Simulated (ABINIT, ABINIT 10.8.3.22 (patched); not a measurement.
# How the form of the self-energy moves the gap of RbCl (Pm-3m)

How much does the gap of RbCl (Pm-3m) depend on the approximation to the self-energy?

Program: ABINIT 10.8.3.22 (patched build). Level of theory: LDA and many-body steps on it, plane waves. Results are calculated unless marked as measured.

**1. The starting structure**

Symmetry: Pm-3m, No. 221, cubic system. Conventional cell: a = 3.936 Å, b = 3.936 Å, c = 3.936 Å, α = 90.00°, β = 90.00°, γ = 90.00°. Nearest to Rb lie 8 Cl at 3.41 Å. Cl has 8 Rb at 3.41 Å nearest. Farther neighbours and most contacts between anions are not listed.

The cell and positions are those that the Materials Project relaxed with its own functionals (PBE, PBE+U or r2SCAN), kept fixed. This is not the form that RbCl usually takes at ambient conditions.

**2. Empty states on the mesh, 2×2×2 mesh, 58 bands**

This step: ABINIT 10.8.3.22 (patched build); DFT, LDA, plane waves, norm-conserving pseudopotentials.

The sums over transitions need many empty states on a uniform mesh; this step solves for them.

Contents of run.abi:

```
acell 3*1.0 Angstrom
rprim 
  3.935970510000 0.000000000000 0.000000000000
  0.000000000000 3.935970510000 0.000000000000
  0.000000000000 0.000000000000 3.935970510000
ntypat 2
znucl 37 17
natom 2
typat 1 2
xred 
  0.000000000000 0.000000000000 0.000000000000
  0.500000000000 0.500000000000 0.500000000000
pp_dirpath "pseudos"
pseudos "Rb.upf, Cl.upf"
ecut 24
ngkpt 2 2 2
nshiftk 1
shiftk 0 0 0
kptopt 1
chksymbreak 0
iscf -2
irdden 1
istwfk *1
nband 58
nbdbuf 4
tolwfr 1e-09
nstep 60
prtvol 0
indata_prefix "in"
outdata_prefix "out"
tmpdata_prefix "tmp"
```

Started as:

```bash
$ abinit run.abi > log
```

Numbers of over 12 decimals in the logs are rounded to 6 here.

The log of the run:

```text
.Version 10.8.3.22 of ABINIT. v10.8.2 released Aug 2026.

 Symmetries : space group Pm -3 m (#221); Bravais cP (primitive cubic)
[... echo of the input left out ...]
== DATASET  1 ==================================================================
-   mpi_nproc: 1, omp_nthreads: -1 (-1 if OMP is not activated)

--- !DatasetInfo
iteration_state: {dtset: 1, }
dimensions: {natom: 2, nkpt: 4, mband: 58, nsppol: 1, nspinor: 1, nspden: 1, mpw: 2360, }
cutoff_energies: {ecut:  24.0, pawecutdg:  -1.0, }
[...]
1.26632    1.32931    1.32931    1.32931    1.45226    1.45226    1.45226    1.48579
   1.48579    1.48579    1.49847    1.58265    1.58265    1.58265    1.63749    1.63749
   1.63755    1.66549
 prteigrs : prtvol=0 or 1, do not print more k-points.

== END DATASET(S) ==============================================================
================================================================================

 -outvars: echo values of variables after computation  --------
            nband          58
             nkpt           4
          spgroup         221
 [... the other variables as echoed above ...]

 Calculation completed.
```

It took 12 s on 1 MPI rank of Arm Neoverse V1, shared host; peak memory 0.06 GiB.

Numbers from this step:

| Item | Value |
| --- | --- |
| gap | 4.523 eV |
| k of the valence top | 0.5, 0.5, 0 |
| k of the conduction bottom | 0, 0, 0 |
| least direct gap | 4.620 eV |
| k points computed | 4 |
| lowest point of the top converged band, above the valence top | 42.19 eV |

On this mesh the gap is 4.523 eV.

The density comes from a self-consistent run that is not shown.

**3. Screening, 2×2×2 mesh, 54 bands, screening to 122.5 eV**

The RPA dielectric matrix is built and inverted for each q.

This step: RPA screening on LDA, plane waves, norm-conserving pseudopotentials.

Changes to run.abi since step 2:

```diff
@@ -20,10 +20,11 @@
 chksymbreak 0
-iscf -2
-irdden 1
 istwfk *1
-nband 58
-nbdbuf 4
-tolwfr 1e-09
-nstep 60
-prtvol 0
+occopt 1
+irdwfk 1
+optdriver 3
+nband 54
+ecuteps 4.5
+inclvkb 2
+awtr 1
+symchi 1
 indata_prefix "in"
```

Started as:

```bash
$ abinit run.abi > log
```

The log of the run:

```text
.Version 10.8.3.22 of ABINIT. v10.8.2 released Aug 2026.

 Symmetries : space group Pm -3 m (#221); Bravais cP (primitive cubic)
[... echo of the input left out ...]
== DATASET  1 ==================================================================
-   mpi_nproc: 1, omp_nthreads: -1 (-1 if OMP is not activated)

--- !DatasetInfo
iteration_state: {dtset: 1, }
dimensions: {natom: 2, nkpt: 4, mband: 54, nsppol: 1, nspinor: 1, nspden: 1, mpw: 2360, }
cutoff_energies: {ecut:  24.0, pawecutdg:  -1.0, }
electrons: {nelect:   1.60000000E+01, charge:   0.00000000E+00, occopt:   1.00000000E+00, tsmear:   1.00000000E-02, }

 SCREENING: Calculation of the susceptibility and dielectric matrices

 Based on a program developped by R.W. Godby, V. Olevano, G. Onida, and L. Reining.
 Incorporated in ABINIT by V. Olevano, G.-M. Rignanese, and M. Torrent.
.Using double precision arithmetic ; gwpc =  8

[... cell and pseudopotentials left out ...]
--------------------------------------------------------------------------------

 ==== K-mesh for the wavefunctions ====
 Number of points in the irreducible wedge :     4
[... list of points left out ...]
 Together with 48 symmetry operations and time-reversal symmetry
 yields     8 points in the full Brillouin Zone.

 ==== Q-mesh for the screening function ====
 Number of points in the irreducible wedge :     4
[... list of points left out ...]
 Together with 48 symmetry operations and time-reversal symmetry
 yields     8 points in the full Brillouin Zone.

 setmesh: FFT mesh size selected  =    24x   24x   24
          total number of points  =        13824

 vcoul_init : cutoff-mode = AUXILIARY_FUNCTION
 q-points for optical limit:   1
     1)      0.000010    0.000020    0.000030

- screening: taking advantage of time-reversal symmetry
- Maximum band index for partially occupied states nbvw = 8
- Remaining bands to be divided among processors   nbcw = 46
- Number of bands treated by each node ~46

 Number of electrons calculated from density =   16.0000; Expected =   16.0000
 average of density, n =  0.038884
 r_s =    1.8311
 omega_plasma =   19.0213 [eV]

 calculating chi0 at frequencies [eV] :
  1    0.000000E+00    0.000000E+00
  2    0.000000E+00    1.902127E+01

--------------------------------------------------------------------------------
  q-point number  1        q = ( 0.000000, 0.000000, 0.000000) [r.l.u.]
--------------------------------------------------------------------------------
[... chi0 elements left out ...]
 For q-point:  0.000010 0.000020 0.000030
  dielectric constant =   3.0912
  dielectric constant without local fields =   3.5818

  Average fulfillment of the sum rule on Im[epsilon] for q-point    1 :     63.49  [%]
[... wings left out ...]
  q-point number  2        q = ( 0.500000, 0.000000, 0.000000) [r.l.u.]
--------------------------------------------------------------------------------
[... chi0 elements left out ...]
  Average fulfillment of the sum rule on Im[epsilon] for q-point    2 :     73.98  [%]

 [... 2 further q-points ...]
```

Wall time 4.7 s (1 MPI rank); peak memory 0.11 GiB.

Numbers from this step:

* ε∞ with local fields, on this mesh, along the program's q direction: 3.091
* the same without local fields: 3.582
* plasma frequency: 19.02 eV
* plane waves in the screening matrix: 179

Local fields lower ε∞ by 14 %. On a Γ-centred mesh this coarse the value itself is usually too large, while a short band sum pulls it down.

**4. G0W0, Godby-Needs plasmon pole**

The self-energy is evaluated for the states that the input lists, and the levels follow from it, in one-shot runs by the linearised quasiparticle equation.

This step: G0W0 on LDA, plane waves, norm-conserving pseudopotentials.

Changes to run.abi since step 3:

```diff
@@ -23,8 +23,17 @@
 irdwfk 1
-optdriver 3
+optdriver 4
 nband 54
+gwcalctyp 0
+ecutsigx 24
+symsigma 1
+nkptgw 2
+kptgw 
+  0.5000000000 0.5000000000 0.0000000000
+  0.0000000000 0.0000000000 0.0000000000
+bdgw 
+  6 10
+  6 11
 ecuteps 4.5
-inclvkb 2
-awtr 1
-symchi 1
+irdscr 1
+ppmodel 1
 indata_prefix "in"
```

Started as:

```bash
$ abinit run.abi > log
```

The log of the run:

```text
.Version 10.8.3.22 of ABINIT. v10.8.2 released Aug 2026.

 Symmetries : space group Pm -3 m (#221); Bravais cP (primitive cubic)
[... echo of the input left out ...]
== DATASET  1 ==================================================================
-   mpi_nproc: 1, omp_nthreads: -1 (-1 if OMP is not activated)

--- !DatasetInfo
iteration_state: {dtset: 1, }
dimensions: {natom: 2, nkpt: 4, mband: 54, nsppol: 1, nspinor: 1, nspden: 1, mpw: 2360, }
cutoff_energies: {ecut:  24.0, pawecutdg:  -1.0, }
electrons: {nelect:   1.60000000E+01, charge:   0.00000000E+00, occopt:   1.00000000E+00, tsmear:   1.00000000E-02, }

 SIGMA: Calculation of the GW corrections

 Based on a program developped by R.W. Godby, V. Olevano, G. Onida, and L. Reining.
 Incorporated in ABINIT by V. Olevano, G.-M. Rignanese, and M. Torrent.
.Using double precision arithmetic ; gwpc =  8

[... cell and pseudopotentials left out ...]
--------------------------------------------------------------------------------

 ==== K-mesh for the wavefunctions ====
 Number of points in the irreducible wedge :     4
[... list of points left out ...]
 Together with 48 symmetry operations and time-reversal symmetry
 yields     8 points in the full Brillouin Zone.

 ==== Q-mesh for screening function ====
 Number of points in the irreducible wedge :     4
[... list of points left out ...]
 Together with 48 symmetry operations and time-reversal symmetry
 yields     8 points in the full Brillouin Zone.

 vcoul_init : cutoff-mode = AUXILIARY_FUNCTION
 q-points for optical limit:   1
     1)      0.000010    0.000020    0.000030
 setmesh: FFT mesh size selected  =    36x   36x   36
          total number of points  =        46656

 Number of electrons calculated from density =   16.0000; Expected =   16.0000
 average of density, n =  0.038884
 r_s =    1.8311
 omega_plasma =   19.0213 [eV]

 === KS Band Gaps ===
  >>>> For spin  1
   Minimum direct gap =   4.6201 [eV], located at k-point      :   0.0000  0.0000  0.0000
   Fundamental gap    =   4.5235 [eV], Top of valence bands at :   0.5000  0.5000  0.0000
                                       Bottom of conduction at :   0.0000  0.0000  0.0000
 SIGMA fundamental parameters:
 PLASMON POLE MODEL  1
 number of plane-waves for SigmaX                 2325
 number of plane-waves for SigmaC and W            179
 number of plane-waves for wavefunctions          2325
 number of bands                                    54
 number of independent spin polarizations            1
 number of spinorial components                      1
 number of k-points in IBZ                           4
 number of q-points in IBZ                           4
 number of symmetry operations                      48
 number of k-points in BZ                            8
 number of q-points in BZ                            8
 number of frequencies for dSigma/dE                 9
 frequency step for dSigma/dE [eV]                0.25
 number of omega for Sigma on real axis              0
 max omega for Sigma on real axis  [eV]           0.00
 zcut for avoiding poles [eV]                     0.10

 EPSILON^-1 parameters (SCR file):
 dimension of the eps^-1 matrix on file            179
 dimension of the eps^-1 matrix used               179
 number of plane-waves for wavefunctions          2325
 number of bands                                    54
 number of q-points in IBZ                           4
 number of frequencies                               2
 number of real frequencies                          1
 number of imag frequencies                          1

 matrix elements of self-energy operator (all in [eV])

 Perturbative Calculation

--- !SelfEnergy_ee
iteration_state: {dtset: 1, }
kpoint     : [   0.500,    0.500,    0.000, ]
spin       : 1
KS_gap     :    5.838
QP_gap     :    8.727
Delta_QP_KS:    2.889
data: !SigmaeeData |
     Band     E0 <VxcDFT>   SigX SigC(E0)      Z dSigC/dE  Sig(E)    E-E0       E
        6  -1.325 -13.412 -17.767   2.633   0.801  -0.248 -14.792  -1.380  -2.705
        7  -1.325 -13.412 -17.767   2.633   0.801  -0.248 -14.792  -1.380  -2.705
        8  -0.461 -14.135 -18.527   2.700   0.801  -0.249 -15.490  -1.355  -1.816
        9   5.377  -8.187  -3.322  -3.075   0.858  -0.166  -6.652   1.534   6.911
       10   6.177  -8.822  -3.834  -3.058   0.856  -0.168  -7.170   1.652   7.830

--- !SelfEnergy_ee
iteration_state: {dtset: 1, }
kpoint     : [   0.000,    0.000,    0.000, ]
spin       : 1
KS_gap     :    4.620
QP_gap     :    7.368
Delta_QP_KS:    2.748
data: !SigmaeeData |
     Band     E0 <VxcDFT>   SigX SigC(E0)      Z dSigC/dE  Sig(E)    E-E0       E
        6  -0.557 -14.071 -18.435   2.678   0.801  -0.248 -15.422  -1.350  -1.908
        7  -0.557 -14.071 -18.435   2.678   0.801  -0.248 -15.422  -1.350  -1.908
        8  -0.557 -14.071 -18.435   2.678   0.801  -0.248 -15.422  -1.350  -1.908
        9   4.063  -8.425  -3.597  -3.194   0.855  -0.169  -7.028   1.397   5.460
       10   5.467  -8.181  -3.334  -3.003   0.858  -0.165  -6.599   1.582   7.049
       11   5.467  -8.181  -3.334  -3.003   0.858  -0.165  -6.599   1.582   7.049

== END DATASET(S) ==============================================================
================================================================================

 -outvars: echo values of variables after computation  --------
           etotal      0.0000000000E+00
            nband          54
             nkpt           4
          spgroup         221
 [... the other variables as echoed above ...]

 Calculation completed.
```

Elapsed: 6.9 s, on 1 MPI rank; peak memory 0.13 GiB.

This step gave:

| Property | Result |
| --- | --- |
| G0W0 gap on the points computed | 7.276 eV |
| starting gap on the mesh | 4.523 eV |
| k of the valence top | 0.5, 0.5, 0 |
| k of the conduction bottom | 0, 0, 0 |
| Z at the valence top | 0.801 |
| Z at the conduction bottom | 0.855 |
| least direct G0W0 gap on the computed points | 7.368 eV |

The gap on the mesh goes from 4.52 eV to 7.28 eV, a correction of +2.75 eV.

**5. G0W0, Hybertsen-Louie plasmon pole**

Changes to run.abi since step 4:

```diff
@@ -37,3 +37,3 @@
 irdscr 1
-ppmodel 1
+ppmodel 2
 indata_prefix "in"
```

Started as:

```bash
$ abinit run.abi > log
```

The log of the run:

```text
.Version 10.8.3.22 of ABINIT. v10.8.2 released Aug 2026.

 Symmetries : space group Pm -3 m (#221); Bravais cP (primitive cubic)
[... echo of the input left out ...]
== DATASET  1 ==================================================================
-   mpi_nproc: 1, omp_nthreads: -1 (-1 if OMP is not activated)

--- !DatasetInfo
iteration_state: {dtset: 1, }
dimensions: {natom: 2, nkpt: 4, mband: 54, nsppol: 1, nspinor: 1, nspden: 1, mpw: 2360, }
cutoff_energies: {ecut:  24.0, pawecutdg:  -1.0, }
electrons: {nelect:   1.60000000E+01, charge:   0.00000000E+00, occopt:   1.00000000E+00, tsmear:   1.00000000E-02, }

 SIGMA: Calculation of the GW corrections

 Based on a program developped by R.W. Godby, V. Olevano, G. Onida, and L. Reining.
 Incorporated in ABINIT by V. Olevano, G.-M. Rignanese, and M. Torrent.
.Using double precision arithmetic ; gwpc =  8

[... cell and pseudopotentials left out ...]
--------------------------------------------------------------------------------

 ==== K-mesh for the wavefunctions ====
 Number of points in the irreducible wedge :     4
[... list of points left out ...]
 Together with 48 symmetry operations and time-reversal symmetry
 yields     8 points in the full Brillouin Zone.

 ==== Q-mesh for screening function ====
 Number of points in the irreducible wedge :     4
[... list of points left out ...]
 Together with 48 symmetry operations and time-reversal symmetry
 yields     8 points in the full Brillouin Zone.

 vcoul_init : cutoff-mode = AUXILIARY_FUNCTION
 q-points for optical limit:   1
     1)      0.000010    0.000020    0.000030
 setmesh: FFT mesh size selected  =    36x   36x   36
          total number of points  =        46656

 Number of electrons calculated from density =   16.0000; Expected =   16.0000
[...]
number of omega for Sigma on real axis              0
 max omega for Sigma on real axis  [eV]           0.00
 zcut for avoiding poles [eV]                     0.10

 EPSILON^-1 parameters (SCR file):
 dimension of the eps^-1 matrix on file            179
 dimension of the eps^-1 matrix used               179
 number of plane-waves for wavefunctions          2325
 number of bands                                    54
 number of q-points in IBZ                           4
 number of frequencies                               2
 number of real frequencies                          1
 number of imag frequencies                          1

 matrix elements of self-energy operator (all in [eV])

 Perturbative Calculation

--- !SelfEnergy_ee
iteration_state: {dtset: 1, }
kpoint     : [   0.500,    0.500,    0.000, ]
spin       : 1
KS_gap     :    5.838
QP_gap     :    8.965
Delta_QP_KS:    3.127
data: !SigmaeeData |
     Band     E0 <VxcDFT>   SigX SigC(E0)      Z dSigC/dE  Sig(E)    E-E0       E
        6  -1.325 -13.412 -17.767   2.328   0.851  -0.176 -15.135  -1.724  -3.049
        7  -1.325 -13.412 -17.767   2.328   0.851  -0.176 -15.135  -1.724  -3.049
        8  -0.461 -14.135 -18.527   2.402   0.849  -0.178 -15.824  -1.689  -2.150
[...]
--- !SelfEnergy_ee
iteration_state: {dtset: 1, }
kpoint     : [   0.000,    0.000,    0.000, ]
spin       : 1
KS_gap     :    4.620
QP_gap     :    7.595
Delta_QP_KS:    2.975
data: !SigmaeeData |
     Band     E0 <VxcDFT>   SigX SigC(E0)      Z dSigC/dE  Sig(E)    E-E0       E
[...]
10   5.467  -8.181  -3.334  -3.157   0.881  -0.135  -6.692   1.490   6.957
       11   5.467  -8.181  -3.334  -3.157   0.881  -0.135  -6.692   1.490   6.957

== END DATASET(S) ==============================================================
================================================================================

 -outvars: echo values of variables after computation  --------
           etotal      0.0000000000E+00
            nband          54
             nkpt           4
          spgroup         221
 [... the other variables as echoed above ...]

 Calculation completed.
```

Run time: 6.7 s. Hardware: 1 MPI rank; peak memory 0.13 GiB.

Numbers from this step:

* G0W0 gap on the points computed: 7.508 eV
* starting gap on the mesh: 4.523 eV
* k of the valence top: 0.5, 0.5, 0
* k of the conduction bottom: 0, 0, 0
* Z at the valence top: 0.849
* Z at the conduction bottom: 0.879
* least direct G0W0 gap on the computed points: 7.595 eV

Against G0W0 in ABINIT (2×2×2 mesh, 54 bands, screening to 122.5 eV, Godby-Needs plasmon pole), the gap moves by +0.232 eV.

**6. G0W0, von der Linden-Horsch plasmon pole**

Changes to run.abi since step 5:

```diff
@@ -37,3 +37,3 @@
 irdscr 1
-ppmodel 2
+ppmodel 3
 indata_prefix "in"
```

Started as:

```bash
$ abinit run.abi > log
```

The log of the run:

```text
.Version 10.8.3.22 of ABINIT. v10.8.2 released Aug 2026.

 Symmetries : space group Pm -3 m (#221); Bravais cP (primitive cubic)
[... echo of the input left out ...]
== DATASET  1 ==================================================================
-   mpi_nproc: 1, omp_nthreads: -1 (-1 if OMP is not activated)

--- !DatasetInfo
iteration_state: {dtset: 1, }
dimensions: {natom: 2, nkpt: 4, mband: 54, nsppol: 1, nspinor: 1, nspden: 1, mpw: 2360, }
cutoff_energies: {ecut:  24.0, pawecutdg:  -1.0, }
[...]
Band     E0 <VxcDFT>   SigX SigC(E0)      Z dSigC/dE  Sig(E)    E-E0       E
[...]
10   5.467  -8.181  -3.334  -3.214   0.897  -0.114  -6.716   1.465   6.932
       11   5.467  -8.181  -3.334  -3.214   0.897  -0.114  -6.716   1.465   6.932

== END DATASET(S) ==============================================================
================================================================================

 -outvars: echo values of variables after computation  --------
           etotal      0.0000000000E+00
            nband          54
             nkpt           4
          spgroup         221
 [... the other variables as echoed above ...]

 Calculation completed.
```

Elapsed: 3.8 s, on 1 MPI rank; peak memory 0.13 GiB.

Numbers from this step:

| Item | Value |
| --- | --- |
| G0W0 gap on the points computed | 7.43 eV |
| starting gap on the mesh | 4.523 eV |
| k of the valence top | 0.5, 0.5, 0 |
| k of the conduction bottom | 0, 0, 0 |
| least direct G0W0 gap on the computed points | 7.525 eV |

Against G0W0 in ABINIT (2×2×2 mesh, 54 bands, screening to 122.5 eV, Godby-Needs plasmon pole), the gap moves by +0.154 eV.

(Part 1 of 3 ends here.)

[Paths, hosts, dates, memory and timing lines, banners, echoed tables and standing remarks are left out of the program output.]

[Logs are printed without paths, hosts, clocks, repeated set-up lines and the standing remarks that a program may print on its own settings, such as how far it seeks lower states.]

[Runs of the session that timed out or met a known fault of the program may be left out.]

[Hosts, paths, dates, database ids (printed as entryN), source tags and the programs' standing remarks are cut or masked in the printed files.]

[G0W0 gaps are taken among the corrected bands and points alone; a level outside them can change the order at an edge.]

[Where the unnamed code stands beside ABINIT at settings called matched, ABINIT's density can come from a denser mesh and the files from another edition; pairs whose starting gaps differed by over 0.03 eV were left out, so agreement reads better than it is.]
